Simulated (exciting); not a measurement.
## O K-edge absorption of BaTiO3, all-electron BSE

How far do the exchange and direct terms reshape the O K edge of BaTiO3?

Method: X-ray absorption, core-level Bethe-Salpeter equation, exchange and statically screened direct term, Tamm-Dancoff, all-electron LAPW+lo PBE, in exciting sodium.

## 1. The structure

The structure is tetragonal, space group P4/mmm (No. 123). Conventional cell: a = 4.000 Å, b = 4.000 Å, c = 4.018 Å, α = 90.00°, β = 90.00°, γ = 90.00°. Nearest to Ba lie 12 O at 2.83 Å. Nearest to Ti lie 6 O at 2.00 to 2.01 Å. O has 2 Ti at 2.00 Å and 4 Ba at 2.83 Å nearest. Nearest to O lie 2 Ti at 2.01 Å and 4 Ba at 2.83 Å. Farther neighbours and most contacts between anions are not listed.

As a file:

```
Ba Ti O
1.0
     3.99980    0.00000    0.00000
     0.00000    3.99980    0.00000
     0.00000    0.00000    4.01800
Ba Ti O
1 1 3
Cartesian
  0.0000 0.0000 0.0000
  1.9999 1.9999 2.0090
  0.0000 1.9999 2.0090
  1.9999 0.0000 2.0090
  1.9999 1.9999 0.0000
```

Differences between curves are given as r.m.s. difference over r.m.s. height.

## 2. Ground state

The species files are the program's own, with muffin-tin radii set in the input.

input.xml

```
<input>
  <title>BaTiO3</title>
  <structure speciespath="." autormt="false" epslat="1.0e-5">
    <crystal>
      <basevect>7.5585265519 0.0000000000 0.0000000000</basevect>
      <basevect>0.0000000000 7.5585265519 0.0000000000</basevect>
      <basevect>0.0000000000 0.0000000000 7.5929195674</basevect>
    </crystal>
    <species speciesfile="Ba.xml" rmt="2.338">
      <atom coord="0.0000000000 0.0000000000 0.0000000000"/>
    </species>
    <species speciesfile="Ti.xml" rmt="2.125">
      <atom coord="0.5000000000 0.5000000000 0.5000000000"/>
    </species>
    <species speciesfile="O.xml" rmt="1.541">
      <atom coord="0.0000000000 0.5000000000 0.5000000000"/>
      <atom coord="0.5000000000 0.0000000000 0.5000000000"/>
      <atom coord="0.5000000000 0.5000000000 0.0000000000"/>
    </species>
  </structure>
  <groundstate do="fromscratch" xctype="GGA_PBE" ngridk="4 4 4" rgkmax="7" gmaxvr="14" nempty="8" swidth="0.001" maxscl="100" epsengy="1e-5"/>
</input>
```

Command:

```bash
$ OMP_NUM_THREADS=1 mpirun -n 2 exciting
```

Numbers of over 12 decimals in the logs are rounded to 6 here.

The log of the run:

```text
EXCITING SODIUM started
********************************************************************************
* Ground-state run starting from atomic densities                              *
********************************************************************************
+ Starting initialization                                                      +
[... lattice and species ...]
 Spin treatment                             :    spin-unpolarised
 Number of Bravais lattice symmetries       :      16
[...]
+ Self-consistent loop stopped                                                 +
 STATE.OUT is written
********************************************************************************
* Groundstate module stopped                                                   *
********************************************************************************
 Total time spent (seconds)                 :       174.66
- CAUTION! Warnings have been written in file WARNING.OUT !                    -
| EXCITING SODIUM stopped                                                      =
[key lines of the parts left out:]
Total energy                               :     -9219.32754461
Fermi energy                               :         0.30559264
```

Elapsed: 2.9 min, on 2 MPI ranks of Arm Neoverse V1, shared host.

The warnings file holds hints only, no warning.

The mesh shows a gap of 1.77 eV. Core levels (Dirac, from the valence top):

```csv
atom,level,energy (eV)
O,1s1/2,-504.0
```

## 3. A richer basis for the empty states

Each species file gets more local orbitals, built from u and its energy derivative at 0.15 Ha and u at 0.9 Ha.

input.xml is that of step 2.

SPECIES.xml, added lines

```
<lo l="L">  <!-- L = 0, 1, 2, and 3 from Cs on -->
  <wf matchingOrder="0" trialEnergy="0.1500" searchE="false"/>
  <wf matchingOrder="1" trialEnergy="0.1500" searchE="false"/>
  <wf matchingOrder="0" trialEnergy="0.9000" searchE="false"/>
</lo>
```

Command:

```bash
$ OMP_NUM_THREADS=1 mpirun -n 2 exciting
```

The log of the run:

```text
EXCITING SODIUM started
********************************************************************************
* Ground-state run starting from atomic densities                              *
********************************************************************************
+ Starting initialization                                                      +
[... lattice and species ...]
 Spin treatment                             :    spin-unpolarised
 Number of Bravais lattice symmetries       :      16
[...]
+ Self-consistent loop stopped                                                 +
 STATE.OUT is written
********************************************************************************
* Groundstate module stopped                                                   *
********************************************************************************
 Total time spent (seconds)                 :       184.36
- CAUTION! Warnings have been written in file WARNING.OUT !                    -
| EXCITING SODIUM stopped                                                      =
[key lines of the parts left out:]
Total energy                               :     -9219.32938284
Fermi energy                               :         0.30631367
```

It took 3.1 min on 2 MPI ranks.

Against the first ground state the total energy moves by -10 meV an atom and the gap by 0.00 eV.

## 4. Screening, kernels and BSE for O atom 5

The absorber has 2 Ti at 2.01 Å (linear, site symmetry 4/mmm).

input.xml: that of step 3 with these lines changed.

```diff
@@ -20,3 +20,20 @@
   </structure>
-  <groundstate do="fromscratch" xctype="GGA_PBE" ngridk="4 4 4" rgkmax="7" gmaxvr="14" nempty="8" swidth="0.001" maxscl="100" epsengy="1e-5"/>
+  <groundstate do="skip" xctype="GGA_PBE" ngridk="4 4 4" rgkmax="7" gmaxvr="14" nempty="8" swidth="0.001" maxscl="100" epsengy="1e-5"/>
+  <xs xstype="BSE" ngridk="4 4 3" ngridq="4 4 3" vkloff="0.097 0.273 0.493" rgkmax="7" nempty="45" gqmax="3" lmaxapwwf="5" lmaxemat="2" broad="0.01654" tevout="true">
+    <energywindow intv="18.143 19.760" points="439"/>
+    <screening screentype="full" nempty="65"/>
+    <BSE xas="true" xasspecies="3" xasatom="3" xasedge="K" bsetype="singlet" nstlxas="1 41"/>
+    <qpointset>
+      <qpoint>0 0 0</qpoint>
+    </qpointset>
+    <plan>
+      <doonly task="xsgeneigvec"/>
+      <doonly task="writepmatxs"/>
+      <doonly task="scrgeneigvec"/>
+      <doonly task="scrwritepmat"/>
+      <doonly task="screen"/>
+      <doonly task="scrcoulint"/>
+      <doonly task="exccoulint"/>
+    </plan>
+  </xs>
 </input>
```

input.xml for the last start (plan only)

```
  <plan>
    <doonly task="bse"/>
  </plan>
```

Command:

```bash
$ OMP_NUM_THREADS=1 mpirun -n 2 exciting
$ OMP_NUM_THREADS=2 exciting
```

The log of the run:

```text
| EXCITING SODIUM started for task xsgeneigvec ( 301)                          =
One-shot GS runs for BSE calculations
One-shot GS runs for k+qmt/2 grids
Info(xsgeneigvec): Generating eigenvectors for Q-point      1
Info(xsgeneigvec): Generation of eigenvectors finished
| EXCITING SODIUM started for task writepmatxs ( 320)                          =
Info(writepmatxs): Momentum matrix elements finished
| EXCITING SODIUM started for task scrgeneigvec ( 401)                         =
One-shot GS runs for BSE calculations
One-shot GS runs for k+qmt/2 grids
[...]
Info(setup_bse_block): Setting up RR part of hamiltonian
Info(setup_bse_block): Singlet spin state
Info(bse): Diagonalizing RR Hamiltonian (TDA)
Info(bse): Invoking Lapack routine ZHEEVR
      3936 eigen solutions found in the interval:
         i1=       1 i2=    3936
Info(bse): Writing excition energies and oscillator strengths to text file.
Info(makespectrum_dist): Making spectrum using formula for coupling with time reversed AR basis.
Info(makespectrum_dist): Using formalism for vanishing momentum transfer.
Info(writederived): Writing quantities derived from the macroscopic dielectric function.
Info(bselauncher): Spectrum finished for iqmt=  1
Info(bselauncher): All done for BSE type singlet
```

It took 33 min on 2 MPI ranks.

Wall time by task: xsgeneigvec 30 s, writepmatxs 13 s, scrgeneigvec 28 s, scrwritepmat 8 s, screen 6 min, scrcoulint 12 min, exccoulint 13 min, bse 61 s.

The O K spectrum of O atom 5 (energy from the Kohn–Sham onset, core level to the lowest empty state found on the meshes used, 505.70 eV; the ground-state mesh sets it, and the shifted mesh has its lowest transition 0.15 eV above it; Im ε scaled to the maximum of the singlet run; cut below the end of the band set):

```
E (eV)  isotropic  ε ⊥ c  ε ∥ c
  -4.5       0.02   0.03   0.02
  -4.0       0.03   0.03   0.02
  -3.5       0.04   0.04   0.03
  -3.0       0.05   0.05   0.03
  -2.5       0.06   0.07   0.04
  -2.0       0.09   0.11   0.05
  -1.5       0.15   0.19   0.06
  -1.0       0.31   0.42   0.08
  -0.5       0.81   1.15   0.12
   0.0       0.83   1.14   0.20
   0.5       0.64   0.77   0.36
   1.0       0.58   0.53   0.67
   1.5       0.74   0.27   1.68
   2.0       0.68   0.17   1.70
   2.5       0.46   0.15   1.09
   3.0       0.38   0.17   0.79
   3.5       0.39   0.25   0.68
   4.0       0.54   0.46   0.69
   4.5       0.65   0.65   0.65
   5.0       0.71   0.75   0.62
   5.5       0.75   0.86   0.52
   6.0       0.78   0.96   0.44
   6.5       0.73   0.91   0.38
   7.0       0.56   0.71   0.27
   7.5       0.44   0.55   0.24
   8.0       0.38   0.42   0.31
   8.5       0.37   0.41   0.30
   9.0       0.37   0.44   0.21
   9.5       0.27   0.32   0.17
  10.0       0.27   0.29   0.23
  10.5       0.33   0.38   0.24
  11.0       0.36   0.42   0.24
  11.5       0.33   0.37   0.25
  12.0       0.34   0.33   0.35
  12.5       0.44   0.29   0.72
  13.0       0.63   0.32   1.25
  13.5       0.78   0.33   1.67
  14.0       0.62   0.39   1.10
  14.5       0.46   0.39   0.61
  15.0       0.40   0.38   0.44
  15.5       0.36   0.38   0.33
  16.0       0.33   0.36   0.27
  16.5       0.25   0.27   0.20
  17.0       0.17   0.19   0.14
  17.5       0.18   0.19   0.14
  18.0       0.21   0.24   0.17
  18.5       0.25   0.28   0.18
  19.0       0.23   0.28   0.14
  19.5       0.21   0.28   0.09
  20.0       0.22   0.30   0.06
  20.5       0.31   0.43   0.05
  21.0       0.31   0.44   0.06
  21.5       0.22   0.30   0.07
  22.0       0.21   0.25   0.12
  22.5       0.20   0.23   0.13
  23.0       0.17   0.19   0.12
  23.5       0.15   0.16   0.13
  24.0       0.12   0.13   0.11
  24.5       0.11   0.12   0.10
  25.0       0.12   0.11   0.13
  25.5       0.13   0.13   0.14
  26.0       0.12   0.14   0.09
  26.5       0.11   0.13   0.06
```

Maxima (height): -0.3 eV (1.00), 1.7 eV (0.84), 6.0 eV (0.79), 10.9 eV (0.36), 13.7 eV (0.79), 18.7 eV (0.25) and 20.8 eV (0.34).

The Hamiltonian has 3936 rows. The lowest groups of eigenvalues and the brightest ones, on the scale above (the program counts from the shifted mesh's onset, 0.15 eV higher). Core spinors bring spin-forbidden partners, so dark means forbidden by spin or by symmetry, and the shifted mesh splits states that symmetry would keep together:

```
energy (eV)  states within 10 meV  relative strength
     -0.333                     3              0.030
     -0.323                     2              0.039
     -0.310                     2              0.046
     -0.298                     2               0.85
     -0.284                     3               0.95
     -0.167                     2               dark
      1.700                     2               0.28
      1.721                     5               0.91
     12.846                     1               0.45
     13.619                     1               1.00
     20.729                     2               0.26
```

## 5. Screening, kernels and BSE for O atom 3

The absorber has 2 Ti at 2.00 Å (linear, site symmetry mmm). The screening of the first site is kept.

input.xml: that of step 4 with these lines changed.

```diff
@@ -22,5 +22,5 @@
   <xs xstype="BSE" ngridk="4 4 3" ngridq="4 4 3" vkloff="0.097 0.273 0.493" rgkmax="7" nempty="45" gqmax="3" lmaxapwwf="5" lmaxemat="2" broad="0.01654" tevout="true">
-    <energywindow intv="18.143 19.760" points="439"/>
+    <energywindow intv="18.144 19.761" points="439"/>
     <screening screentype="full" nempty="65"/>
-    <BSE xas="true" xasspecies="3" xasatom="3" xasedge="K" bsetype="singlet" nstlxas="1 41"/>
+    <BSE xas="true" xasspecies="3" xasatom="1" xasedge="K" bsetype="singlet" nstlxas="1 41"/>
     <qpointset>
@@ -29,7 +29,3 @@
     <plan>
-      <doonly task="xsgeneigvec"/>
       <doonly task="writepmatxs"/>
-      <doonly task="scrgeneigvec"/>
-      <doonly task="scrwritepmat"/>
-      <doonly task="screen"/>
       <doonly task="scrcoulint"/>
```

Command:

```bash
$ OMP_NUM_THREADS=1 mpirun -n 2 exciting
```

The log of the run:

```text
| EXCITING SODIUM started for task writepmatxs ( 320)                          =
Info(writepmatxs): Momentum matrix elements finished
| EXCITING SODIUM started for task scrcoulint ( 440)                           =
Info(scrcoulintlauncher): Setting up screened Coulomb interaction matrix W.
Info(scrcoulintlauncher): Using momentum transfer vectors from list :   1 to  1
Info(scrcoulintlauncher): Calculating screened Coulomb interaction matrix W
Info(scrcoulintlauncher): Momentum transfer list index: iqmt=  1
Info(scrcoulintlauncher): Momentum transfer: vqmtl=   0.000   0.000   0.000
Info(scrcoulintlauncher): Calculating RR block of W
Info(scrcoulint): Inspecting occupations...
Info(setranges_modxs): Number of non-reduced k-points:       48
Info(setranges_modxs): Number of states considered:       71
Info(setranges_modxs): Number of (partially) occupied states:        2
Info(setranges_modxs): Highest (partially) occupied states:       25
Info(setranges_modxs): Number of (partially) unoccupied states:       46
Info(setranges_modxs): Lowest (partially) unoccupied states:       26
Info(scrcoulint): Selecting transitions...
Info(select_transitions): Inspecting transitions in the  band interval:
  lowest occupied state:   1
  highest occupied state:   2
  lowest unoccupied state:  26
  highest unoccupied state:  66
  Opening gap with a scissor of:      0.000/H      0.000/eV
Info(select_transitions): Number of participating transitions:    3936
Info(scrcoulint): Size of file SCCLI will be about     0.117830 GB
Info(scrcoulint): Using q-grid
Info(scrcoulint): Number of reduced q-points:     12
Info(scrcoulint): Number of non-reduced q-points:     48
Info(scrcoulint): Calculating W(G1,G2,qr) fourier coefficients
Info(scrcoulint): Calculating W matrix elements
Info(scrcoulintlauncher): Screened coulomb interaction finished for iqmt=   1
| EXCITING SODIUM started for task exccoulint ( 441)                           =
Info(exccoulintlauncher): Setting up exchange interaction matrix V.
Info(exccoulintlauncher): Using momentum transfer vectors from list :   1 to  1
Info(exccoulintlauncher):Calculating exchange interaction matrix V
Info(exccoulintlauncher): Momentum transfer list index: iqmt=  1
Info(exccoulintlauncher): Momentum transfer: vqmtl=   0.000   0.000   0.000
Info(exccoulintlauncher): Calculating RR block of V
Info(exccoulint): Inspecting occupations...
Info(setranges_modxs): Number of non-reduced k-points:       48
Info(setranges_modxs): Number of states considered:       71
Info(setranges_modxs): Number of (partially) occupied states:        2
Info(setranges_modxs): Highest (partially) occupied states:       25
Info(setranges_modxs): Number of (partially) unoccupied states:       46
Info(setranges_modxs): Lowest (partially) unoccupied states:       26
Info(exccoulint): Selecting transitions...
Info(select_transitions): Inspecting transitions in the  band interval:
  lowest occupied state:   1
  highest occupied state:   2
  lowest unoccupied state:  26
  highest unoccupied state:  66
  Opening gap with a scissor of:      0.000/H      0.000/eV
Info(select_transitions): Number of participating transitions:    3936
Info(exccoulint): Size of file EXCLI will be about     0.117830 GB
```

Elapsed: 19 min, on 2 MPI ranks.

The run was cut off at its time limit.

## 6. Coarser mesh

Changed against the first singlet run: k mesh from 4×4×3 to 2×2×2.

input.xml: that of step 5 with these lines changed.

```diff
@@ -21,6 +21,6 @@
   <groundstate do="skip" xctype="GGA_PBE" ngridk="4 4 4" rgkmax="7" gmaxvr="14" nempty="8" swidth="0.001" maxscl="100" epsengy="1e-5"/>
-  <xs xstype="BSE" ngridk="4 4 3" ngridq="4 4 3" vkloff="0.097 0.273 0.493" rgkmax="7" nempty="45" gqmax="3" lmaxapwwf="5" lmaxemat="2" broad="0.01654" tevout="true">
-    <energywindow intv="18.144 19.761" points="439"/>
+  <xs xstype="BSE" ngridk="2 2 2" ngridq="2 2 2" vkloff="0.097 0.273 0.493" rgkmax="7" nempty="45" gqmax="3" lmaxapwwf="5" lmaxemat="2" broad="0.01654" tevout="true">
+    <energywindow intv="18.143 19.760" points="439"/>
     <screening screentype="full" nempty="65"/>
-    <BSE xas="true" xasspecies="3" xasatom="1" xasedge="K" bsetype="singlet" nstlxas="1 41"/>
+    <BSE xas="true" xasspecies="3" xasatom="3" xasedge="K" bsetype="singlet" nstlxas="1 41"/>
     <qpointset>
@@ -29,3 +29,7 @@
     <plan>
+      <doonly task="xsgeneigvec"/>
       <doonly task="writepmatxs"/>
+      <doonly task="scrgeneigvec"/>
+      <doonly task="scrwritepmat"/>
+      <doonly task="screen"/>
       <doonly task="scrcoulint"/>
```

input.xml for the last start (plan only)

```
  <plan>
    <doonly task="bse"/>
  </plan>
```

Command:

```bash
$ OMP_NUM_THREADS=1 mpirun -n 2 exciting
$ OMP_NUM_THREADS=2 exciting
```

The log of the run:

```text
| EXCITING SODIUM started for task xsgeneigvec ( 301)                          =
One-shot GS runs for BSE calculations
One-shot GS runs for k+qmt/2 grids
Info(xsgeneigvec): Generating eigenvectors for Q-point      1
Info(xsgeneigvec): Generation of eigenvectors finished
| EXCITING SODIUM started for task writepmatxs ( 320)                          =
Info(writepmatxs): Momentum matrix elements finished
| EXCITING SODIUM started for task scrgeneigvec ( 401)                         =
One-shot GS runs for BSE calculations
One-shot GS runs for k+qmt/2 grids
[...]
Info(setup_bse_block): Setting up RR part of hamiltonian
Info(setup_bse_block): Singlet spin state
Info(bse): Diagonalizing RR Hamiltonian (TDA)
Info(bse): Invoking Lapack routine ZHEEVR
       656 eigen solutions found in the interval:
         i1=       1 i2=     656
Info(bse): Writing excition energies and oscillator strengths to text file.
Info(makespectrum_dist): Making spectrum using formula for coupling with time reversed AR basis.
Info(makespectrum_dist): Using formalism for vanishing momentum transfer.
Info(writederived): Writing quantities derived from the macroscopic dielectric function.
Info(bselauncher): Spectrum finished for iqmt=  1
Info(bselauncher): All done for BSE type singlet
```

It took 3.9 min on 2 MPI ranks.

These settings are cheaper. The spectrum differs from the singlet run by 26 % r.m.s. The highest maximum lies at -0.5 eV (1.26), against -0.3 eV (1.00). The first bright state moves from -0.30 to -0.56 eV. The lowest bare transition of this run lies at 0.45 eV, against 0.15. A coarse mesh samples few band energies, and it inflates the long-range part of the attraction.

```
E (eV)  first run  this run
  -4.0       0.03      0.03
  -3.0       0.05      0.06
  -2.0       0.09      0.13
  -1.0       0.31      0.59
   0.0       0.83      0.66
   1.0       0.58      0.56
   2.0       0.68      0.67
   3.0       0.38      0.39
   4.0       0.54      0.45
   5.0       0.71      0.77
   6.0       0.78      0.75
   7.0       0.56      0.49
   8.0       0.38      0.35
   9.0       0.37      0.38
  10.0       0.27      0.28
  11.0       0.36      0.34
  12.0       0.34      0.59
  13.0       0.63      0.56
  14.0       0.62      0.43
  15.0       0.40      0.42
  16.0       0.33      0.35
  17.0       0.17      0.21
  18.0       0.21      0.18
  19.0       0.23      0.18
  20.0       0.22      0.23
  21.0       0.31      0.34
  22.0       0.21      0.20
  23.0       0.17      0.19
  24.0       0.12      0.18
  25.0       0.12      0.12
  26.0       0.12      0.06
```

## 7. Results

| Property | Result |
| --- | --- |
| absorber and edge | O K, atom 5 |
| surroundings | 2 Ti at 2.01 Å (linear, site symmetry 4/mmm) |
| first bright state | -0.30 eV from the Kohn–Sham onset, on this mesh |
| highest maximum | -0.3 eV |
| cost of the BSE run | 33 min on 2 MPI ranks of Arm Neoverse V1, shared host; the last task ran on as many threads |

With 48 k points the binding energies are rough, and fine structure above the first lines is partly noise of the mesh. Exchange and the short-range direct term aren't converged in the kernel cutoff. The zero comes from the unshifted 4×4×4 ground-state mesh; it is exact only where the band minimum lies on that mesh. The Kohn–Sham onset, 506 eV, is no photon energy: the scale needs a rigid shift. Bands and screening come from semilocal DFT, whose small gap overscreens. Vibrations and energy-dependent lifetimes are left out. The structure is a published determination, not relaxed.

[Banner, clock and machine lines of the logs are left out without a mark of their own.]

[Logs are printed without paths, hosts, clocks, repeated set-up lines and the standing remarks that a program may print on its own settings, such as how far it seeks lower states.]

[Hosts, paths, dates, database ids (printed as entryN), source tags and the programs' standing remarks are cut or masked in the printed files.]
